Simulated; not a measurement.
# MgS (F-43m): V_S, q = +2

Aim: the structure, spin and electronic states of V_S in MgS (F-43m) with charge +2. The model is a cell of 32 host atoms with 1 S taken out.

Main program and level: unnamed code; plane-wave PAW DFT, LDA and HSE06; relaxation and single points of a defect supercell at fixed charge in a uniform background.

Report form: the programs' logs are mostly left out.

In doubt: a hybrid run on one k-point (step 8), which bears on gaps, levels and energies.

## (1) The starting structure

The cell holds 31 atoms: 16 Mg and 15 S. Its edges and angles: a = 9.687 Å, b = 9.687 Å, c = 9.687 Å, α = 109.5°, β = 109.5°, γ = 109.5°. It derives from MgS (space group F-43m). Nearest the centre at fractional (0.500, 0.500, 0.250): Mg7 at 2.42 Å, Mg16 at 2.42 Å, Mg11 at 2.42 Å, Mg10 at 2.42 Å, S29 at 3.95 Å, S28 at 3.95 Å, S30 at 3.95 Å, S31 at 3.95 Å. The cell carries charge +2.

The host's dielectric constants go in as inputs: 4.14 for the electrons alone, 6.69 with the ions, from a response run on this crystal (DFPT, PBEsol) at that run's own cell.

The cell's shortest repeat is 9.7 Å.

## (2) The atoms on their starting sites, LDA

The cell holds 2 electrons fewer than the neutral one, with a uniform background that keeps it neutral on the whole.

Contents of qp2.ideal/input.yaml:

```yaml
crystal:
  lattice:
    - [-5.59293893, 5.59293893, -5.59293893]
    - [5.59293893, 5.59293893, 5.59293893]
    - [5.59293893, -5.59293893, -5.59293893]
  atoms:
    - { symbol: Mg, position: [0.0, 0.0, 0.0] }
    - { symbol: Mg, position: [0.0, 0.25, 0.75] }
    - { symbol: Mg, position: [0.0, 0.5, 0.5] }
    - { symbol: Mg, position: [0.0, 0.75, 0.25] }
    - { symbol: Mg, position: [0.25, 0.0, 0.75] }
    - { symbol: Mg, position: [0.25, 0.25, 0.5] }
    - { symbol: Mg, position: [0.25, 0.5, 0.25] }
    - { symbol: Mg, position: [0.25, 0.75, 0.0] }
[... 20 atom lines left out ...]
    - { symbol: S, position: [0.75, 0.0, 0.5] }
    - { symbol: S, position: [0.75, 0.25, 0.25] }
    - { symbol: S, position: [0.75, 0.5, 0.0] }
    - { symbol: S, position: [0.75, 0.75, 0.75] }
  supercell: [1, 1, 1]
  defects: [{ vacancy: 26 }]
total_charge: 2
basis:
  ecutwfc: 420
  xc_grid: 2
hamiltonian:
  xc: lda
kpoints:
  mp_grid: { grid: [1, 1, 1] }
scf:
  occupations: { method: fermi_dirac, width: 0.01 }
  max_iter: 100
output:
  forces: true
  charged_corrections:
    epsilon: 4.14
    static_epsilon: 6.69
    defect_position: [0.5, 0.5, 0.25]
  eigenvalues: true
checkpoint:
  write: "../qp2.ideal.run"
  compress: false
  write_wavefunctions: false
  write_every: 100000
```

Command:

```
$ dft run input.yaml --threads 4 --pin off --max-ram 9420MiB --backend cpu --events-out ev --progress --plain --runs-dir out
```

The job ended after 2.4 s (4 threads of Arm Neoverse V2, shared host; peak memory 0.65 GiB; 8.4 s of CPU time).

## (3) Geometry

Random displacements of about 0.05 Å break the site symmetry at the start, so that the relaxation can reach a distorted minimum if there is one.

qp2.relax/input.yaml, as its differences from qp2.ideal/input.yaml of step 2:

```diff
@@ -49,3 +49,3 @@
 scf:
-  occupations: { method: fermi_dirac, width: 0.01 }
+  occupations: { method: fixed }
   max_iter: 100
@@ -57,7 +57,10 @@
     defect_position: [0.5, 0.5, 0.25]
-  eigenvalues: true
+relax:
+  f_tol: 0.02
+  max_steps: 60
+  random_displacement: { amplitude: 0.05, seed: 26 }
 checkpoint:
-  write: "../qp2.ideal.run"
+  write: "../qp2.relax.run"
   compress: false
-  write_wavefunctions: false
+  write_wavefunctions: true
   write_every: 100000
```

It took 8 s on 4 threads; peak memory 0.66 GiB; 29 s of CPU time.

The steps of the relaxation:

```
step  energy less that of the first step (eV)  largest force component (eV/Å)
   1                                   0.0000                          1.1643
   2                                  -1.1801                          0.6309
   3                                  -1.7470                          0.2330
   4                                  -1.8643                          0.0476
   5                                  -1.8685                          0.0059
```

The atoms that moved most (Å, from the sites as typed, ahead of the random displacement):

```
atom      dx      dy      dz  length
Mg16   0.319   0.319  -0.319   0.552
Mg11  -0.317   0.318   0.321   0.552
 Mg7   0.315  -0.321   0.320   0.552
Mg10  -0.314  -0.315  -0.320   0.548
 S18  -0.047  -0.020   0.020   0.055
 S29  -0.016   0.047  -0.019   0.053
 S26   0.045  -0.019  -0.020   0.053
 S27   0.045   0.019   0.020   0.052
```

Final coordinates:

```xyz
31
Lattice="-5.5929 5.5929 -5.5929 5.5929 5.5929 5.5929 5.5929 -5.5929 -5.5929" Properties=species:S:1:pos:R:3 pbc="T T T"
Mg    0.0218   -0.0355   -0.0212
Mg    5.6152   -2.7739   -2.7563
Mg    5.6156   -0.0198   -0.0365
Mg    5.6161    2.8330    2.8198
Mg    2.7621   -2.7732   -5.6146
Mg    2.7735   -0.0356   -2.7733
Mg    3.1119    2.4764    0.3212
Mg    2.7756    5.5726    2.8342
Mg    0.0339   -0.0241   -5.6140
Mg   -0.3143    2.4822   -3.1146
Mg   -0.3170    5.9119    0.3223
Mg    5.6272    2.8216   -2.7716
Mg   -2.8200    2.8341   -5.6129
Mg   -2.8316    5.5702   -2.7713
Mg    2.7747    2.8183   -5.6294
Mg    3.1151    5.9131   -3.1138
S     1.3979   -1.3969   -1.3969
S     1.3512    1.3794    1.4199
S     6.9922   -1.3968   -1.3970
S     6.9468    1.4167    1.3811
S    -1.4121    1.3843   -1.3533
S     4.1784   -1.4435   -4.1750
S     4.2096    1.3830   -1.4425
S     4.2100    4.2384    1.4169
S     1.3985   -1.3980   -6.9889
S     1.4433    1.3799   -4.2131
S     1.4431    7.0110    1.4194
S    -1.3828    1.4157   -6.9430
S    -1.4145    4.2422   -4.2117
S    -1.4126    7.0071   -1.4417
S     4.2103    4.1504   -4.2113
```

The largest force component ends at 0.0059 eV/Å, within the tolerance of 0.02 eV/Å. The energy fell by 1.87 eV, counted from the randomly displaced start.

Neighbours of the ideal centre at the end:

```
atom  distance (Å)
Mg10         2.968
Mg16         2.974
 Mg7         2.974
Mg11         2.975
 S21         3.975
 S23         3.976
 S30         3.976
 S31         3.978
 S28         3.978
 S29         3.979
 S24         3.979
 S20         3.980
 S22         3.981
 S26         3.981
 S18         3.984
 S27         3.984
```

## (4) Single point on the relaxed structure

The energy is taken again at one point at (¼, ¼, ¼), on the same structure. This run also reports how far each state near the gap is spread.

The sampling is now one point at (¼, ¼, ¼).

Contents of qp2.quarter/input.yaml:

```yaml
crystal:
  checkpoint: "../qp2.relax.run"
  host: checkpoint
total_charge: 2
basis:
  ecutwfc: 420
  xc_grid: 2
hamiltonian:
  xc: lda
kpoints:
  mp_grid: { grid: [1, 1, 1], shift: [0.25, 0.25, 0.25] }
scf:
  occupations: { method: fixed }
  max_iter: 100
output:
  forces: true
  charged_corrections:
    epsilon: 4.14
    static_epsilon: 6.69
    defect_position: [0.5, 0.5, 0.25]
  eigenvalues: true
  eigenstates: { localisation: true }
  populations: true
checkpoint:
  write: "../qp2.quarter.run"
  compress: false
  write_wavefunctions: false
  write_every: 100000
```

Wall time 5.6 s (4 threads); peak memory 0.87 GiB.

Under LDA at one point at (¼, ¼, ¼) the largest force component on this structure is 0.02 eV/Å.

States next to the filling edge at the first k-point, on the run's own zero (eigenstates.tsv). The participation number counts the atoms that a state is spread over, of 31; bands count from 0.

```
spin  band  energy (eV)  occupation  participation  largest share on  share
both   118        2.595        2.00           17.1               S30   0.09
both   119        2.787        2.00           15.9               S25   0.16
both   120        2.788        2.00           15.8               S19   0.16
both   121        2.799        2.00           15.2               S19   0.13
both   122        2.800        2.00           15.6               S25   0.13
both   123        2.800        2.00           15.5               S25   0.14
both   124        6.321        0.00            9.7              Mg10   0.16
both   125        7.433        0.00           19.1              Mg16   0.13
both   126        7.433        0.00           19.3               Mg7   0.14
both   127        7.435        0.00           17.9              Mg10   0.16
both   128        7.545        0.00           22.7              Mg10   0.08
```

Under LDA at one point at (¼, ¼, ¼), the highest filled state is spread over 15 of 31 atoms, and the lowest empty one, 3.52 eV above it, is spread over 10 of 31 atoms.

Valence electrons by atom (Löwdin), nearest atoms first, with the excess over far atoms of the same element, which can also hold differences between inequivalent host sites (the log counts sites from 0):

```
atom  distance from the centre (Å)  electrons  excess
Mg10                          2.97      8.583  -0.005
Mg16                          2.97      8.583  -0.005
 Mg7                          2.97      8.583  -0.005
Mg11                          2.98      8.583  -0.005
 S21                          3.97      7.249  -0.010
 S23                          3.98      7.249  -0.010
 S30                          3.98      7.249  -0.010
 S31                          3.98      7.249  -0.010
```

## (5) Single point on the relaxed structure

The relaxed structure is kept and the sampling changed to a 2×2×2 shifted mesh.

The sampling is now a 2×2×2 shifted mesh.

Contents of qp2.mesh/input.yaml:

```yaml
crystal:
  checkpoint: "../qp2.relax.run"
  host: checkpoint
total_charge: 2
basis:
  ecutwfc: 420
  xc_grid: 2
hamiltonian:
  xc: lda
kpoints:
  mp_grid: { grid: [2, 2, 2], shift: [0.5, 0.5, 0.5] }
scf:
  occupations: { method: fixed }
  max_iter: 100
output:
  forces: true
  charged_corrections:
    epsilon: 4.14
    static_epsilon: 6.69
    defect_position: [0.5, 0.5, 0.25]
  eigenvalues: true
checkpoint:
  write: "../qp2.mesh.run"
  compress: false
  write_wavefunctions: false
  write_every: 100000
```

Elapsed: 16 s, on 4 threads; peak memory 2 GiB.

Under LDA at a 2×2×2 shifted mesh the largest force component on this structure is 0.02 eV/Å. Filled and empty levels lie 3.51 eV apart.

## (6) Single point on the relaxed structure

The energy is taken again at a 2×2×2 Γ-centred mesh, on the same structure.

The sampling is now a 2×2×2 Γ-centred mesh.

qp2.mesh0/input.yaml, as its differences from qp2.mesh/input.yaml of step 5:

```diff
@@ -10,3 +10,3 @@
 kpoints:
-  mp_grid: { grid: [2, 2, 2], shift: [0.5, 0.5, 0.5] }
+  mp_grid: { grid: [2, 2, 2] }
 scf:
@@ -22,3 +22,3 @@
 checkpoint:
-  write: "../qp2.mesh.run"
+  write: "../qp2.mesh0.run"
   compress: false
```

Wall time 14 s (4 threads); peak memory 2.4 GiB.

Under LDA at a 2×2×2 Γ-centred mesh the largest force component on this structure is 0.02 eV/Å. Filled and empty levels lie 2.86 eV apart.

## (7) Single point

The energy is taken again at a 3×3×3 Γ-centred mesh, on the same structure.

The sampling is now a 3×3×3 Γ-centred mesh.

qp2.mesh3/input.yaml, as its differences from qp2.mesh0/input.yaml of step 6:

```diff
@@ -10,3 +10,3 @@
 kpoints:
-  mp_grid: { grid: [2, 2, 2] }
+  mp_grid: { grid: [3, 3, 3] }
 scf:
@@ -22,3 +22,3 @@
 checkpoint:
-  write: "../qp2.mesh0.run"
+  write: "../qp2.mesh3.run"
   compress: false
```

The job ended after 52 s (4 threads; peak memory 2.6 GiB).

Under LDA at a 3×3×3 Γ-centred mesh the largest force component on this structure is 0.02 eV/Å. Filled and empty levels lie 2.87 eV apart.

Against step 6 (now k-mesh 3×3×3), the free energy moves by -0.2 meV an atom and the gap on the k-mesh goes from 2.86 to 2.87 eV.

## (8) Single point, HSE06

Exact exchange opens the gap and lessens the self-interaction that spreads bound carriers; this run is a single point, since a relaxation would cost many times more. This run also reports how far each state near the gap is spread.

The sampling is now the zone centre alone.

qp2.hyb/input.yaml, as its differences from qp2.mesh3/input.yaml of step 7:

```diff
@@ -8,5 +8,5 @@
 hamiltonian:
-  xc: lda
+  xc: hse06
 kpoints:
-  mp_grid: { grid: [3, 3, 3] }
+  mp_grid: { grid: [1, 1, 1] }
 scf:
@@ -21,4 +21,6 @@
   eigenvalues: true
+  eigenstates: { localisation: true }
+  populations: true
 checkpoint:
-  write: "../qp2.mesh3.run"
+  write: "../qp2.hyb.run"
   compress: false
```

It took 25 s on 4 threads; peak memory 1.1 GiB.

Under HSE06 at the zone centre alone the largest force component on this structure is 0.04 eV/Å.

Under HSE06 at the zone centre alone, the highest filled state is spread over 18 of 31 atoms, and the lowest empty one, 4.13 eV above it, is spread over 15 of 31 atoms.

From the caveats of place-levels on the HSE06 run of this state at the zone centre alone, each cut to its opening words:

- charge +2: how wide its charge is, is not read beside other atoms or cores, and a band state would take no correction
- charge +2: its only k-point is the zone centre, where a defect's energies can be off by tenths of an eV or more
- charge +2: its alignment with the host at atomic sites is doubtful: the cell is too small to show whether the defect's potential has decayed: take a larger one

## (9) Results

| Property | Result |
| --- | --- |
| charge | +2 |
| total moment | none, the run has no spin polarisation |
| energy gained in the first finished relaxation of this state as set up | 1.87 eV, from the randomly displaced start |
| largest displacement from the ideal sites (LDA) | 0.55 Å |
| atoms nearest to the centre (LDA) | Mg 2.97, Mg 2.97, Mg 2.97, Mg 2.98, S 3.97, S 3.98, S 3.98, S 3.98, S 3.98, S 3.98, S 3.98, S 3.98, S 3.98, S 3.98 Å |
| correction by place-levels, image charge and alignment (HSE06) | 0.76 eV |
| highest filled state at the first k-point (LDA, one point at (¼, ¼, ¼)) | spread over 15 of 31 atoms |
| lowest empty state at the first k-point (LDA, one point at (¼, ¼, ¼)) | 3.52 eV above it, spread over 10 of 31 atoms |
| highest filled state at the first k-point (HSE06, zone centre alone) | spread over 18 of 31 atoms |
| lowest empty state at the first k-point (HSE06, zone centre alone) | 4.13 eV above it, spread over 15 of 31 atoms |

In words: At charge +2 the cell relaxes by 1.87 eV from its start (a figure that depends in part on that start) in its first finished relaxation; after the last one (LDA) atoms stand up to 0.55 Å from the ideal sites; at the first k-point (LDA, one point at (¼, ¼, ¼)) the highest filled state is spread over 15 of 31 atoms and the lowest empty one lies 3.52 eV above it. place-levels (HSE06) holds charge +2 at 0 μB, and puts (+2/+1) at 1.88 eV above the valence top, with a gap of 4.75 eV. Counted from the ideal sites, the relaxation gains 1.77 eV. Under LDA at the zone centre alone, the place-levels run that reads this state adds a band-filling term of -0.92 eV, which it does where it finds carriers beyond a band edge of the host. Under LDA, the energy fell by 1.868 eV from the randomly displaced start; against the sites as typed, Mg16 ends farthest off, by 0.55 Å. Keep in mind (LDA results): one k-point off the zone centre stands for the whole zone; LDA makes the gap too small and tends to spread out bound carriers.

[Logs are printed without paths, hosts, clocks, repeated set-up lines and the standing remarks that a program may print on its own settings, such as how far it seeks lower states.]

[Hosts, paths, dates, database ids (printed as entryN), source tags and the programs' standing remarks are cut or masked in the printed files.]

[A defect's name tells the site on which it was built; relaxed atoms can leave that site.]

[For some hosts the program warned that the k-mesh of the response run may be too coarse for force constants and the static dielectric constant; such warnings are not shown here.]
